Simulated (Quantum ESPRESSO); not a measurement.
# Grüneisen parameters and expansion of AlAs (F-43m), part 2 of 9

Wanted: mode Grüneisen parameters of AlAs and a free-energy fit over volumes.

Measurements to reproduce:
- heat capacity C_P per formula unit 45.8 J/mol/K and bulk modulus 77 GPa near room temperature (given in “High-Throughput Prediction of Finite-Temperature Properties using the Quasi-Harmonic Approximation”, 2016, arXiv:1603.06924)

Quantum ESPRESSO 7.5; DFT LDA, scalar-relativistic, plane waves, GBRV ultrasoft pseudopotentials.

So far. Step 2 (Probe on a coarse mesh): The start is under -0.95 GPa at this level and looks like an insulator or semiconductor on this mesh.

## Step 3: Relaxation

The vibrations must be taken about the equilibrium of this functional, not about the starting cell, so the structure is relaxed.

relax.in reads:

```
&control
   calculation = 'vc-relax'
   prefix = 'x'
   outdir = './tmp'
   pseudo_dir = './pseudo'
   tprnfor = .true.
   tstress = .true.
   forc_conv_thr = 2.0d-05
   etot_conv_thr = 1.0d-07
   nstep = 40
/
&system
   ibrav = 0
   nat = 2
   ntyp = 2
   ecutwfc = 40.0
   ecutrho = 240.0
   occupations = 'fixed'
   nbnd = 6
/
&electrons
   conv_thr = 1.0d-11
   mixing_beta = 0.7
   electron_maxstep = 100
/
&ions
/
&cell
   press_conv_thr = 0.1
/
ATOMIC_SPECIES
 Al     26.9815  Al.upf
 As     74.9216  As.upf
CELL_PARAMETERS angstrom
     0.000000000    2.830400000    2.830400000
     2.830400000    0.000000000    2.830400000
     2.830400000    2.830400000    0.000000000
ATOMIC_POSITIONS crystal
 Al     0.000000000   0.000000000   0.000000000
 As     0.250000000   0.250000000   0.250000000
K_POINTS automatic
 8 8 8 0 0 0
```

Launch:

```
OMP_NUM_THREADS=1 mpirun -n 8 pw.x -nk 8 -in relax.in > relax.out
```

What it wrote:

```text
[banner, memory and clock lines left out]
Program PWSCF v.7.5

     Message from routine setup:
     using ibrav=0 with symmetry is DISCOURAGED, use correct ibrav instead

     G-vector sticks info

     bravais-lattice index     =            0
     lattice parameter (alat)  =       7.5642  a.u.
     unit-cell volume          =     306.0343 (a.u.)^3
     number of atoms/cell      =            2
     number of atomic types    =            2
     number of electrons       =         8.00
     number of Kohn-Sham states=            6
     kinetic-energy cutoff     =      40.0000  Ry
     charge density cutoff     =     240.0000  Ry
     scf convergence threshold =      1.0E-11
     mixing beta               =       0.7000
     number of iterations used =            8  plain     mixing
     energy convergence thresh.=      1.0E-07
     force convergence thresh. =      2.0E-05
     press convergence thresh. =      1.0E-01
     Exchange-correlation= SLA  PZ   NOGX NOGC
                           (   1   1   0   0   0   0   0)
     nstep                     =           40

     celldm(1)=   7.564177  celldm(2)=   0.000000  celldm(3)=   0.000000
     celldm(4)=   0.000000  celldm(5)=   0.000000  celldm(6)=   0.000000

     crystal axes: (cart. coord. in units of alat)
               a(1) = (   0.000000   0.707107   0.707107 )
               a(2) = (   0.707107   0.000000   0.707107 )
               a(3) = (   0.707107   0.707107   0.000000 )

     reciprocal axes: (cart. coord. in units 2 pi/alat)
               b(1) = ( -0.707107  0.707107  0.707107 )
               b(2) = (  0.707107 -0.707107  0.707107 )
               b(3) = (  0.707107  0.707107 -0.707107 )

     PseudoPot. # 1 for Al read from file:
     ./pseudo/Al.upf
     Pseudo is Ultrasoft + core correction, Zval =  3.0
     Using radial grid of  893 points,  3 beta functions with:
                l(1) =   0
                l(2) =   1
                l(3) =   2
     Q(r) pseudized with  8 coefficients,  rinner =    0.900   0.900   0.900
                                                       0.900   0.900

     PseudoPot. # 2 for As read from file:
     ./pseudo/As.upf
     Pseudo is Ultrasoft + core correction, Zval =  5.0
     Using radial grid of  875 points,  6 beta functions with:
                l(1) =   0
                l(2) =   0
                l(3) =   1
                l(4) =   1
                l(5) =   2
                l(6) =   2
     Q(r) pseudized with  8 coefficients,  rinner =    1.300   1.300   1.300
                                                       1.300   1.300

     atomic species   valence    mass     pseudopotential
     Al                3.00    26.98150     Al( 1.00)
     As                5.00    74.92160     As( 1.00)

     24 Sym. Ops. (no inversion) found

   Cartesian axes

     site n.     atom                  positions (alat units)
         1        Al     tau(   1) = (   0.0000000   0.0000000   0.0000000  )
         2        As     tau(   2) = (   0.3535534   0.3535534   0.3535534  )

     number of k points=    29
                       cart. coord. in units 2pi/alat
        k(    1) = (   0.0000000   0.0000000   0.0000000), wk =   0.0039062
        k(    2) = (   0.0883883   0.0883883  -0.0883883), wk =   0.0312500
        k(    3) = (   0.1767767   0.1767767  -0.1767767), wk =   0.0312500
        k(    4) = (   0.2651650   0.2651650  -0.2651650), wk =   0.0312500
        k(    5) = (  -0.3535534  -0.3535534   0.3535534), wk =   0.0156250
        k(    6) = (   0.1767767   0.0000000   0.0000000), wk =   0.0234375
        k(    7) = (   0.2651650   0.0883883  -0.0883883), wk =   0.0937500
        k(    8) = (   0.3535534   0.1767767  -0.1767767), wk =   0.0937500
        k(    9) = (  -0.2651650  -0.4419417   0.4419417), wk =   0.0937500
        k(   10) = (  -0.1767767  -0.3535534   0.3535534), wk =   0.0937500
        k(   11) = (  -0.0883883  -0.2651650   0.2651650), wk =   0.0937500
        k(   12) = (   0.0000000  -0.1767767   0.1767767), wk =   0.0468750
        k(   13) = (   0.3535534   0.0000000   0.0000000), wk =   0.0234375
        k(   14) = (   0.4419417   0.0883883  -0.0883883), wk =   0.0937500
        k(   15) = (  -0.1767767  -0.5303301   0.5303301), wk =   0.0937500
        k(   16) = (  -0.0883883  -0.4419417   0.4419417), wk =   0.0937500
[...]
Dense  grid:    19195 G-vectors     FFT dimensions: (  40,  40,  40)

     Smooth grid:    10417 G-vectors     FFT dimensions: (  32,  32,  32)

     Initial potential from superposition of free atoms

     starting charge       7.9976, renormalised to       8.0000
     Starting wfcs are    8 randomized atomic wfcs

     per-process dynamical memory:    22.2 Mb

     Self-consistent Calculation

     iteration #  1     ecut=    40.00 Ry     beta= 0.70
     Davidson diagonalization with overlap
     ethr =  1.00E-02,  avg # of iterations =  2.8

     Threshold (ethr) on eigenvalues was too large:
     Diagonalizing with lowered threshold

     Davidson diagonalization with overlap
     ethr =  8.33E-04,  avg # of iterations =  1.1

     total energy              =     -46.50450687 Ry
     estimated scf accuracy    <       0.06780343 Ry

     iteration #  2     ecut=    40.00 Ry     beta= 0.70
     Davidson diagonalization with overlap
     ethr =  8.48E-04,  avg # of iterations =  2.0

     total energy              =     -46.51649702 Ry
     estimated scf accuracy    <       0.00869091 Ry

     iteration #  3     ecut=    40.00 Ry     beta= 0.70
     Davidson diagonalization with overlap
     ethr =  1.09E-04,  avg # of iterations =  2.7

     total energy              =     -46.51814370 Ry
     estimated scf accuracy    <       0.00028905 Ry

     iteration #  4     ecut=    40.00 Ry     beta= 0.70
     Davidson diagonalization with overlap
     ethr =  3.61E-06,  avg # of iterations =  4.2

     total energy              =     -46.51815787 Ry
     estimated scf accuracy    <       0.00001889 Ry

     iteration #  5     ecut=    40.00 Ry     beta= 0.70
     Davidson diagonalization with overlap
     ethr =  2.36E-07,  avg # of iterations =  3.1

     total energy              =     -46.51816596 Ry
     estimated scf accuracy    <       0.00000057 Ry

     iteration #  6     ecut=    40.00 Ry     beta= 0.70
     Davidson diagonalization with overlap
     ethr =  7.09E-09,  avg # of iterations =  5.4

     total energy              =     -46.51816722 Ry
     estimated scf accuracy    <       0.00000003 Ry

     iteration #  7     ecut=    40.00 Ry     beta= 0.70
     Davidson diagonalization with overlap
     ethr =  3.60E-10,  avg # of iterations =  4.2

[...]
a(3) = (   0.704003   0.704003   0.000000 )

     reciprocal axes: (cart. coord. in units 2 pi/alat)
               b(1) = ( -0.710224  0.710224  0.710224 )
               b(2) = (  0.710224 -0.710224  0.710224 )
               b(3) = (  0.710224  0.710224 -0.710224 )

     PseudoPot. # 1 for Al read from file:
     ./pseudo/Al.upf
     Pseudo is Ultrasoft + core correction, Zval =  3.0
     Using radial grid of  893 points,  3 beta functions with:
                l(1) =   0
                l(2) =   1
                l(3) =   2
     Q(r) pseudized with  8 coefficients,  rinner =    0.900   0.900   0.900
                                                       0.900   0.900

     PseudoPot. # 2 for As read from file:
     ./pseudo/As.upf
     Pseudo is Ultrasoft + core correction, Zval =  5.0
     Using radial grid of  875 points,  6 beta functions with:
                l(1) =   0
                l(2) =   0
                l(3) =   1
                l(4) =   1
                l(5) =   2
                l(6) =   2
     Q(r) pseudized with  8 coefficients,  rinner =    1.300   1.300   1.300
                                                       1.300   1.300

     atomic species   valence    mass     pseudopotential
     Al                3.00    26.98150     Al( 1.00)
     As                5.00    74.92160     As( 1.00)

     24 Sym. Ops. (no inversion) found

   Cartesian axes

     site n.     atom                  positions (alat units)
         1        Al     tau(   1) = (   0.0000000  -0.0000000  -0.0000000  )
         2        As     tau(   2) = (   0.3520017   0.3520017   0.3520017  )

     number of k points=    29
                       cart. coord. in units 2pi/alat
[...]
k(   22) = (   0.3551119   0.1775559  -0.0000000), wk =   0.0937500
        k(   23) = (  -0.2663339  -0.4438899   0.6214458), wk =   0.1875000
        k(   24) = (  -0.1775559  -0.3551119   0.5326678), wk =   0.0937500
        k(   25) = (  -0.1775559  -0.5326678   0.7102238), wk =   0.0937500
        k(   26) = (  -0.0887780  -0.4438899   0.6214458), wk =   0.1875000
        k(   27) = (   0.0000000  -0.3551119   0.5326678), wk =   0.0937500
        k(   28) = (  -0.7102238   0.1775559   0.0000000), wk =   0.0468750
        k(   29) = (  -0.7102238   0.3551119   0.0000000), wk =   0.0234375

     Dense  grid:    18907 G-vectors     FFT dimensions: (  40,  40,  40)

     Smooth grid:    10369 G-vectors     FFT dimensions: (  32,  32,  32)

     Initial potential from superposition of free atoms

     starting charge       7.9976, renormalised to       8.0000
     Starting wfcs are    8 randomized atomic wfcs

     per-process dynamical memory:    30.5 Mb

     Self-consistent Calculation

[...]
total energy              =     -46.51829278 Ry
[...]
iteration #  7     ecut=    40.00 Ry     beta= 0.70
     Davidson diagonalization with overlap
     ethr =  5.59E-10,  avg # of iterations =  3.9

     total energy              =     -46.51829279 Ry
     estimated scf accuracy    <          6.1E-09 Ry

     iteration #  8     ecut=    40.00 Ry     beta= 0.70
     Davidson diagonalization with overlap
     ethr =  7.58E-11,  avg # of iterations =  3.1

     total energy              =     -46.51829280 Ry
     estimated scf accuracy    <          2.5E-09 Ry

     iteration #  9     ecut=    40.00 Ry     beta= 0.70
     Davidson diagonalization with overlap
     ethr =  3.11E-11,  avg # of iterations =  2.1

     total energy              =     -46.51829280 Ry
     estimated scf accuracy    <          7.2E-12 Ry

     iteration # 10     ecut=    40.00 Ry     beta= 0.70
     Davidson diagonalization with overlap
     ethr =  1.00E-13,  avg # of iterations =  8.7

     total energy              =     -46.51829280 Ry
     estimated scf accuracy    <          7.2E-13 Ry

     iteration # 11     ecut=    40.00 Ry     beta= 0.70
     Davidson diagonalization with overlap
     ethr =  1.00E-13,  avg # of iterations =  1.0

     total energy              =     -46.51829280 Ry
     estimated scf accuracy    <          3.8E-13 Ry

     iteration # 12     ecut=    40.00 Ry     beta= 0.70
     Davidson diagonalization with overlap
     ethr =  1.00E-13,  avg # of iterations =  1.0

     total energy              =     -46.51829280 Ry
     estimated scf accuracy    <          2.0E-13 Ry

     iteration # 13     ecut=    40.00 Ry     beta= 0.70
     Davidson diagonalization with overlap
     ethr =  1.00E-13,  avg # of iterations =  1.0

     total energy              =     -46.51829280 Ry
     estimated scf accuracy    <          1.0E-13 Ry

     iteration # 14     ecut=    40.00 Ry     beta= 0.70
     Davidson diagonalization with overlap
     ethr =  1.00E-13,  avg # of iterations =  1.0

     End of self-consistent calculation

          k = 0.0000 0.0000 0.0000 (  1243 PWs)   bands (ev):

[...]
k = 0.1776 0.1776-0.1776 (  1305 PWs)   bands (ev):

[...]
k = 0.2663 0.2663-0.2663 (  1293 PWs)   bands (ev):

[...]
k = 0.1776 0.0000-0.0000 (  1299 PWs)   bands (ev):

[...]
k = 0.2663 0.0888-0.0888 (  1308 PWs)   bands (ev):

[...]
k = 0.3551 0.1776-0.1776 (  1292 PWs)   bands (ev):

[...]
k = 0.3551 0.0000-0.0000 (  1299 PWs)   bands (ev):

[...]
k = 0.4439 0.0888-0.0888 (  1291 PWs)   bands (ev):

[...]
k =-0.0000-0.3551 0.3551 (  1304 PWs)   bands (ev):

[...]
k = 0.5327-0.0000-0.0000 (  1282 PWs)   bands (ev):

[...]
k =-0.0888-0.6214 0.6214 (  1291 PWs)   bands (ev):

[...]
k =-0.0000-0.5327 0.5327 (  1288 PWs)   bands (ev):

[...]
k =-0.7102-0.0000 0.0000 (  1298 PWs)   bands (ev):

[...]
k = 0.3551 0.1776-0.0000 (  1297 PWs)   bands (ev):

[...]
k =-0.2663-0.4439 0.6214 (  1290 PWs)   bands (ev):

[...]
k =-0.1776-0.3551 0.5327 (  1286 PWs)   bands (ev):

[...]
k =-0.1776-0.5327 0.7102 (  1289 PWs)   bands (ev):

    -5.6125  -0.1418   2.1295   2.6588   7.4715   8.3866

          k =-0.0888-0.4439 0.6214 (  1286 PWs)   bands (ev):

    -5.3318  -0.4357   1.4605   2.4894   7.8852   9.8091

          k = 0.0000-0.3551 0.5327 (  1286 PWs)   bands (ev):

    -5.4315  -0.3149   1.3116   2.8144   8.3508   9.9762

          k =-0.7102 0.1776 0.0000 (  1290 PWs)   bands (ev):

    -5.2389  -0.6121   1.9893   2.1428   7.1557   8.0680

          k =-0.7102 0.3551 0.0000 (  1256 PWs)   bands (ev):

    -5.2218  -0.4116   1.4886   1.8451   9.0189  10.3651

     highest occupied, lowest unoccupied level (ev):     4.7539    6.0638

!    total energy              =     -46.51829280 Ry
     estimated scf accuracy    <          2.7E-15 Ry

     The total energy is the sum of the following terms:
     one-electron contribution =       4.14207975 Ry
     hartree contribution      =       1.62362061 Ry
     xc contribution           =     -35.38855631 Ry
     ewald contribution        =     -16.89543685 Ry

     convergence has been achieved in  14 iterations

     Forces acting on atoms (cartesian axes, Ry/au):

     atom    1 type  1   force =    -0.00000000   -0.00000000    0.00000000
     atom    2 type  2   force =     0.00000000    0.00000000   -0.00000000

     Total force =     0.000000     Total SCF correction =     0.000000

     Computing stress (Cartesian axis) and pressure

          total   stress  (Ry/bohr**3)                   (kbar)     P=       -0.01
  -0.00000008   0.00000000   0.00000000           -0.01        0.00        0.00
   0.00000000  -0.00000008   0.00000000            0.00       -0.01        0.00
   0.00000000   0.00000000  -0.00000008            0.00        0.00       -0.01

     XML data file, charge density, pseudopotentials, collected wavefunctions
```

Elapsed: 5.3 s, on 8 MPI ranks of Arm Neoverse V1, shared host.

The steps of the relaxation:

```
step  energy less that of the first step (eV)  largest force (eV/Å)  volume (Å³)
   1                                   0.0000                0.0000        45.35
   2                                  -0.0011                0.0000        45.13
   3                                  -0.0018                0.0000        44.79
   4                                  -0.0018                0.0000        44.75
   5                                  -0.0018                0.0000        44.76
   6                                  -0.0017                0.0000        44.76
```

```
conventional cell, symmetrised  before  after  change
                         a (Å)   5.661  5.636  -0.4 %
                         b (Å)   5.661  5.636  -0.4 %
                         c (Å)   5.661  5.636  -0.4 %
              volume (Å³/atom)   22.67  22.38  -1.3 %
```

Final coordinates:

```
Al As
1.0
     0.00000    2.81798    2.81798
     2.81798    0.00000    2.81798
     2.81798    2.81798    0.00000
Al As
1 1
Direct
  0.00000 0.00000 0.00000
  0.25000 0.25000 0.25000
```

Numbers from this step:

```
volume per atom   : 22.38 Å³
pressure          : -0.001 GPa
gap on the k-mesh : 1.310 eV
```

After the last step pw.x solved the final cell once more on a basis chosen for it, which moves the energy without moving the atoms.

[end of part 2 of 9]

[Logs are printed without paths, hosts, clocks, repeated set-up lines and the standing remarks that a program may print on its own settings, such as how far it seeks lower states.]

[Hosts, paths, dates, database ids (printed as entryN), source tags and the programs' standing remarks are cut or masked in the printed files.]

[A step with changed settings may run another functional than the one named; its input shows which.]

[Of the runs on displaced cells, only some may be shown.]
